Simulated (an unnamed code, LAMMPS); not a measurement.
# Liquid mixture of sulfolane and cyclohexane at 300 K (111 atoms): a short ab initio trajectory

Wanted: a short trajectory of liquid mixture of sulfolane and cyclohexane at 300 K (111 atoms) with its pair distributions.

Method: Kohn-Sham DFT, PBE+D3(BJ), PAW (set soft_2), plane waves, in the unnamed code.

Most raw output is cut from this account.

## 1. The structure

The cell holds 111 atoms: 32 C, 64 H, 10 O and 5 S. Its edges and angles: a = 10.479 Å, b = 10.479 Å, c = 10.479 Å, α = 90.0°, β = 90.0°, γ = 90.0°. 5 sulfolane, 2 cyclohexane placed at random, at 1.11 g/cm³; overlaps pushed apart, then 10 ps at 450 K with MMFF94 bonds, angles, torsions, charges and radii (Halgren, J. Comput. Chem. 17, 490 (1996)) in harmonic and 12-6 forms. Snapshot after 20 ps at 300 K and fixed volume.

Before any run, some limits are plain. The network of contacts between molecules at the start is that of the classical potential that made the cell. The density was typed from a rule of thumb and may lie off the real one at this temperature. The Brillouin zone is sampled at Γ only, in a cell whose shortest periodic width is 10 Å.

## 2. The classical run that made the cell

A classical potential supplies the starting structure, since it reaches far longer times than DFT.

This step: classical MD, MMFF94 bonds, angles, torsions, charges and radii (Halgren, J. Comput. Chem. 17, 490 (1996)) in harmonic and 12-6 forms (LAMMPS 22 Jul 2025 - Update 4).

in.lmp reads:

```
# liquid mixture of sulfolane and cyclohexane
units real
atom_style full
boundary p p p
bond_style harmonic
angle_style harmonic
dihedral_style opls
improper_style harmonic
special_bonds lj 0 0 0.5 coul 0 0 0.75
read_data data.lmp
neigh_modify delay 0 every 1 check yes one 4000
comm_modify cutoff 12.0
timestep 0.5
thermo_style custom step time temp pe press density
thermo_modify norm yes
# push overlapping molecules apart
pair_style soft 2.6
pair_coeff * * 0.0
variable a equal ramp(1,60)
fix ad all adapt 1 pair soft a * * v_a
velocity all create 450 721469 mom yes dist gaussian
fix lim all nve/limit 0.03
fix lan all langevin 450 450 50 721470 zero yes
thermo 1000
run 3000 post no
unfix ad
pair_style lj/cut/coul/long 9.0
pair_modify mix arithmetic tail yes
pair_coeff 1 1 0.0678 3.3680   # C
pair_coeff 2 2 0.0216 2.5400   # H
pair_coeff 3 3 0.0763 3.0960   # O
pair_coeff 4 4 0.2681 3.4180   # S
kspace_style pppm 1.0e-4
thermo 100
# [... 16 lines left out ...]
compute msd all msd com yes
thermo 5000
fix md all nvt temp 300 300 100
run 20000 post no
print "== T300: mean square displacement over the hold $(c_msd[4]:%.2f) A^2"
unfix md
uncompute msd
write_dump all custom T300.dump id type xs ys zs modify sort id
```

Run with:

```bash
lmp -in in.lmp -log none -nocite
```

The input also reads data.lmp (atoms, bonds and types; not printed here).

## 3. Single point at the start

A single point comes first, to see the forces before anything moves.

input.yaml reads:

```yaml
crystal:
  lattice:
    - [10.47884, 0.0, 0.0]
    - [0.0, 10.47884, 0.0]
    - [0.0, 0.0, 10.47884]
  atoms:
    - { symbol: C, position: [0.09745, 0.65618, 0.66134] }
    - { symbol: C, position: [0.0032, 0.75669, 0.69333] }
    - { symbol: C, position: [0.9913, 0.86942, 0.59496] }
    - { symbol: C, position: [0.95963, 0.8066, 0.4656] }
    - { symbol: C, position: [0.06748, 0.70726, 0.43499] }
    - { symbol: C, position: [0.0654, 0.60302, 0.52927] }
    - { symbol: H, position: [0.19039, 0.70184, 0.66734] }
    - { symbol: H, position: [0.09767, 0.58115, 0.73392] }
    - { symbol: H, position: [0.90851, 0.71312, 0.6984] }
    - { symbol: H, position: [0.02037, 0.80118, 0.78588] }
    - { symbol: H, position: [0.08099, 0.91797, 0.5855] }
    - { symbol: H, position: [0.92523, 0.94409, 0.62306] }
    - { symbol: H, position: [0.87338, 0.76692, 0.47093] }
    - { symbol: H, position: [0.95947, 0.88249, 0.39271] }
    - { symbol: H, position: [0.06235, 0.68534, 0.3338] }
    - { symbol: H, position: [0.15966, 0.76887, 0.43793] }
    - { symbol: H, position: [0.14271, 0.53788, 0.50155] }
    - { symbol: H, position: [0.97609, 0.54401, 0.52401] }
    - { symbol: C, position: [0.54802, 0.96791, 0.46646] }
    - { symbol: C, position: [0.40535, 0.97969, 0.50457] }
    - { symbol: C, position: [0.38888, 0.93902, 0.6436] }
    - { symbol: C, position: [0.47083, 0.01149, 0.72971] }
    - { symbol: C, position: [0.60921, 0.99288, 0.7021] }
    - { symbol: C, position: [0.6368, 0.03608, 0.56694] }
    - { symbol: H, position: [0.57367, 0.8664, 0.47099] }
    - { symbol: H, position: [0.55847, 0.0026, 0.36831] }
    - { symbol: H, position: [0.36394, 0.07837, 0.48333] }
    - { symbol: H, position: [0.34304, 0.90874, 0.45712] }
    - { symbol: H, position: [0.40624, 0.83473, 0.65204] }
    - { symbol: H, position: [0.29212, 0.9432, 0.66062] }
    - { symbol: H, position: [0.4519, 0.11304, 0.73019] }
    - { symbol: H, position: [0.44961, 0.97969, 0.825] }
    - { symbol: H, position: [0.66458, 0.06641, 0.7607] }
    - { symbol: H, position: [0.64311, 0.8976, 0.72513] }
    - { symbol: H, position: [0.73559, 0.02258, 0.54204] }
    - { symbol: H, position: [0.61452, 0.1388, 0.56662] }
    - { symbol: O, position: [0.49967, 0.54826, 0.62108] }
    - { symbol: S, position: [0.49674, 0.57003, 0.48692] }
    - { symbol: O, position: [0.41691, 0.66714, 0.42676] }
    - { symbol: C, position: [0.44774, 0.42485, 0.42136] }
    - { symbol: C, position: [0.52028, 0.41786, 0.30183] }
    - { symbol: C, position: [0.65465, 0.45587, 0.33331] }
    - { symbol: C, position: [0.64761, 0.5751, 0.40907] }
    - { symbol: H, position: [0.47108, 0.33999, 0.47966] }
    - { symbol: H, position: [0.34712, 0.42882, 0.4078] }
    - { symbol: H, position: [0.51575, 0.3265, 0.25244] }
    - { symbol: H, position: [0.47853, 0.48758, 0.24073] }
    - { symbol: H, position: [0.70304, 0.38198, 0.39862] }
    - { symbol: H, position: [0.70147, 0.47727, 0.24367] }
    - { symbol: H, position: [0.7257, 0.58133, 0.47801] }
    - { symbol: H, position: [0.64112, 0.65293, 0.33894] }
    - { symbol: O, position: [0.82923, 0.73147, 0.2188] }
    - { symbol: S, position: [0.73983, 0.77558, 0.126] }
    - { symbol: O, position: [0.62647, 0.70471, 0.08908] }
    - { symbol: C, position: [0.82218, 0.82495, 0.98691] }
    - { symbol: C, position: [0.81797, 0.96758, 0.99681] }
    - { symbol: C, position: [0.69623, 0.0103, 0.06039] }
    - { symbol: C, position: [0.68389, 0.9263, 0.17709] }
    - { symbol: H, position: [0.92547, 0.79591, 0.99127] }
    - { symbol: H, position: [0.7595, 0.78832, 0.90875] }
    - { symbol: H, position: [0.88742, 0.99545, 0.06385] }
    - { symbol: H, position: [0.83378, 0.01131, 0.90454] }
    - { symbol: H, position: [0.70306, 0.11048, 0.08938] }
    - { symbol: H, position: [0.61578, 0.99853, 0.99927] }
    - { symbol: H, position: [0.74075, 0.97512, 0.24486] }
    - { symbol: H, position: [0.5832, 0.91874, 0.20274] }
    - { symbol: O, position: [0.3739, 0.94457, 0.05714] }
    - { symbol: S, position: [0.2777, 0.85969, 0.00304] }
    - { symbol: O, position: [0.17689, 0.91604, 0.92902] }
    - { symbol: C, position: [0.21602, 0.77146, 0.12978] }
    - { symbol: C, position: [0.25886, 0.63403, 0.10174] }
    - { symbol: C, position: [0.27224, 0.62056, 0.95404] }
    - { symbol: C, position: [0.3561, 0.73242, 0.91889] }
    - { symbol: H, position: [0.26127, 0.812, 0.21793] }
    - { symbol: H, position: [0.11436, 0.77284, 0.131] }
    - { symbol: H, position: [0.346, 0.6187, 0.1569] }
    - { symbol: H, position: [0.19947, 0.5659, 0.14739] }
    - { symbol: H, position: [0.31114, 0.52629, 0.9242] }
    [... 27 atom lines left out ...]
    - { symbol: H, position: [0.01104, 0.21564, 0.12193] }
    - { symbol: H, position: [0.13317, 0.31303, 0.06576] }
    - { symbol: H, position: [0.19874, 0.0982, 0.14328] }
    - { symbol: H, position: [0.26291, 0.22699, 0.2397] }
    - { symbol: H, position: [0.0342, 0.05308, 0.28073] }
    - { symbol: H, position: [0.16848, 0.06547, 0.38202] }
kpoints:
  mp_grid: { grid: [1, 1, 1] }
hamiltonian:
  xc: pbe
  dispersion: d3bj
scf:
  occupations: { method: fermi_dirac, width: 0.025 }
output:
  forces: true
  stress: true
```

Run with:

```bash
dft run input.yaml --threads 4 --pin off --max-ram 8192MiB --backend cpu --events-out ev --progress --plain --runs-dir out
```

Wall time 3.8 s (4 threads of Intel Xeon 6975P-C (Granite Rapids), shared host); peak memory 1.3 GiB.

Numbers from this run:

* free energy: -19238.3219 eV
* free energy per atom: -173.3182 eV/atom
* SCF cycles: 11
* pressure: 4.058 GPa
* r.m.s. force component: 0.9085 eV/Å
* longest force: 5.152 eV/Å
* Fermi energy: 1.586 eV

The r.m.s. force component of 0.91 eV/Å and the pressure of 4.1 GPa set the starting point.

Length of the force by element:

```tsv
element	coordination	atoms	mean length of the force (eV/Å)	spread	least	most
C	all	32	1.82	0.944	0.375	5.15
H	all	64	0.965	0.672	0.170	4.30
O	all	10	1.60	0.914	0.444	3.49
S	all	5	1.83	0.508	1.14	2.67
```

## 4. Dynamics at 300 K

A Langevin thermostat couples each atom to a heat bath, at the price of damped dynamics. The time step is 0.5 fs, short enough for the stretching of bonds to hydrogen.

Changes to input.yaml since step 3:

```diff
@@ -17 +17,8 @@
   stress: true
+md:
+  timestep: 0.5
+  n_steps: 686
+  ensemble: nvt_langevin
+  temperature: 300
+  initial_velocities: maxwell_boltzmann
+  seed: 6313
```

Run time: 22 min. Hardware: 4 threads; peak memory 1.4 GiB.

The program notes that the SCF threshold is loose for the stress and it switched symmetry off.

Rows from the run:

```tsv
time (fs)	T (K)	potential (meV/atom)
0.0	297	0.0
23.0	332	-2.9
45.5	295	-2.9
68.5	301	-7.8
91.5	297	-5.4
114.5	311	-7.1
137.0	316	-4.0
160.0	318	-5.0
183.0	272	-8.4
206.0	285	-11.4
228.5	270	-9.1
251.5	294	-7.4
274.5	270	-4.8
297.5	265	-2.6
320.0	316	-7.9
343.0	308	-6.6
```

Mean square displacement from the first frame to the last: C 0.31 Å², H 0.71 Å², O 0.37 Å², S 0.18 Å².

The mean square displacement by time lag:

```tsv
time lag (fs)	C (Å²)	H (Å²)	O (Å²)	S (Å²)
0.5	1.7e-5	1.8e-4	1.3e-5	6.2e-6
7.5	0.00308	0.0243	0.00273	0.00120
14.5	0.00850	0.0504	0.00885	0.00343
21.5	0.0133	0.0558	0.0168	0.00561
29.0	0.0186	0.0693	0.0269	0.00815
36.0	0.0249	0.0901	0.0373	0.0108
43.0	0.0321	0.106	0.0475	0.0135
50.0	0.0396	0.123	0.0571	0.0162
57.5	0.0480	0.144	0.0670	0.0197
64.5	0.0560	0.161	0.0765	0.0234
71.5	0.0642	0.173	0.0862	0.0273
78.5	0.0732	0.188	0.0961	0.0315
86.0	0.0839	0.212	0.107	0.0363
93.0	0.0943	0.232	0.118	0.0407
100.0	0.105	0.251	0.129	0.0451
107.0	0.115	0.272	0.140	0.0497
114.5	0.126	0.293	0.153	0.0546
121.5	0.137	0.314	0.164	0.0590
128.5	0.147	0.339	0.174	0.0633
135.5	0.158	0.363	0.184	0.0675
143.0	0.169	0.389	0.195	0.0717
150.0	0.179	0.414	0.204	0.0753
157.0	0.188	0.436	0.213	0.0785
164.0	0.198	0.456	0.221	0.0815
171.5	0.207	0.476	0.230	0.0844
```

The drift taken off is the plain mean over atoms, not the centre of mass, so with hydrogen in the cell the heavy atoms' values at short lags are too large.

Over the second half of 343 fs the temperature averages 280 K with swings of 19 K r.m.s. From first frame to last H has the largest mean square displacement, 0.71 Å² at the end; the farthest move is 2.60 Å. The run spans 0.34 ps, too short for its means to be equilibrium values.

## 5. Structure statistics late in the run

The g(r) is a mean over the second half; what follows it is taken at the last frame.

Bonds before and after, by the cutoffs listed below:

```tsv
pair	bonds before	bonds after	mean before (Å)	mean after (Å)	spread before (Å)	spread after (Å)
H-C	64	64	1.091	1.101	0.029	0.028
C-C	27	27	1.515	1.536	0.032	0.033
C-S	10	10	1.769	1.812	0.022	0.040
O-S	10	10	1.439	1.469	0.014	0.026
```

Density 1.11 g/cm³, 10.37 Å³ an atom.

Mean of 14 frames. Pair distribution functions g(r), in bins of 0.2 Å:

```tsv
r (Å)	total	H-H	H-C	H-O	H-S	C-C	C-O
1.00	2.04	0.00	6.15	0.00	0.00	0.00	0.00
1.20	1.90	0.00	5.70	0.00	0.00	0.00	0.00
1.40	0.48	0.00	0.00	0.00	0.00	1.85	0.00
1.60	0.80	0.26	0.00	0.00	0.00	8.39	0.00
1.80	0.91	2.07	0.00	0.00	0.00	0.00	0.00
2.00	0.28	0.30	0.53	0.02	0.00	0.00	0.00
2.20	1.70	0.58	4.39	0.19	0.54	0.00	0.00
2.40	1.16	1.97	0.20	0.71	4.33	1.41	0.00
2.60	1.31	1.89	0.31	1.54	0.19	2.10	1.96
2.80	0.99	1.01	0.92	1.71	0.26	0.35	2.03
3.00	0.93	1.08	0.94	1.43	0.74	0.50	0.57
3.20	0.78	0.80	0.81	1.42	0.92	0.03	1.00
3.40	0.97	0.69	1.39	1.46	0.88	0.22	1.18
3.60	0.98	0.82	1.06	1.05	2.12	0.51	1.56
3.80	0.89	1.03	0.78	0.73	1.39	0.49	1.75
4.00	0.95	1.11	0.91	0.73	0.96	0.63	1.44
4.20	0.93	1.00	0.89	0.97	0.97	0.68	0.86
4.40	0.96	0.96	0.87	1.31	1.03	0.86	0.71
4.60	0.93	0.85	0.89	1.27	0.88	1.08	0.78
4.80	0.95	0.91	0.83	1.17	0.98	1.14	1.23
5.00	1.00	1.02	0.94	1.01	1.00	1.06	1.05
```

Bonds by pair of elements; cutoffs follow the first minimum of g(r), held within bounds set by covalent radii, and pairs that aren't listed don't count as bonded:

```tsv
pair A-B	cutoff (Å)	bonds	mean length (Å)	spread (Å)	shortest (Å)	B about A	A about B
H-C	1.34	64	1.10	0.028	1.03	1	2
C-C	1.85	27	1.54	0.033	1.47	1.69	1.69
C-S	2.21	10	1.81	0.04	1.75	0.312	2
O-S	1.93	10	1.47	0.026	1.44	1	2
```

How many atoms have how many bonded neighbours:

```tsv
element	mean	1	4
C	4	0	32
H	1	64	0
O	1	10	0
S	4	0	5
```

Bond angles, per cent of each kind in bins of 5°:

```tsv
angle (°)	C-C-H	H-C-H	C-C-C	H-C-S	C-S-O
90–95	0.0	0.0	0.0	5.0	0.0
95–100	0.9	0.0	0.0	0.0	0.0
100–105	13.9	28.1	13.6	30.0	5.0
105–110	28.7	37.5	27.3	35.0	35.0
110–115	38.9	34.4	45.5	20.0	50.0
115–120	15.7	0.0	13.6	10.0	10.0
120–125	1.8	0.0	0.0	0.0	0.0
```

Bond angles (no mean is given where the spread exceeds 20°):

```tsv
angle	count	mean (°)	spread (°)
C-C-H	108	110	4.6
H-C-H	32	108	3.8
C-C-C	22	110	4.4
H-C-S	20	107	5.4
C-S-O	20	110	3.7
```

Rings of the network by King's shortest-path rule, up to 12 atoms, one path for each pair of neighbours; H, halogens, alkali and alkaline-earth atoms are left out, and the last column divides by all other atoms, bonded or not:

```tsv
ring size (atoms)	rings	per network atom
5	5	0.106
6	2	0.043
```

Counting bonds as in the table, all C atoms have 4, all H atoms have 1, all O atoms have 1 and all S atoms have 4 bonded neighbours. The C-C-H angle averages 110° with a spread of 5°. Rings of 5 atoms are the most common (71 % of those counted); sizes run from 5 to 6.

(Continued in part 2 of 2.)

[Logs are printed without paths, hosts, clocks, repeated set-up lines and the standing remarks that a program may print on its own settings, such as how far it seeks lower states.]

[Hosts, paths, dates, database ids (printed as entryN), source tags and the programs' standing remarks are cut or masked in the printed files.]

[The MMFF94 radii named for the starting cell were scaled by 0.96; in molecules described by MMFF94, hydrogen bound to N, O or S took a small fixed 12-6 site in their place.]
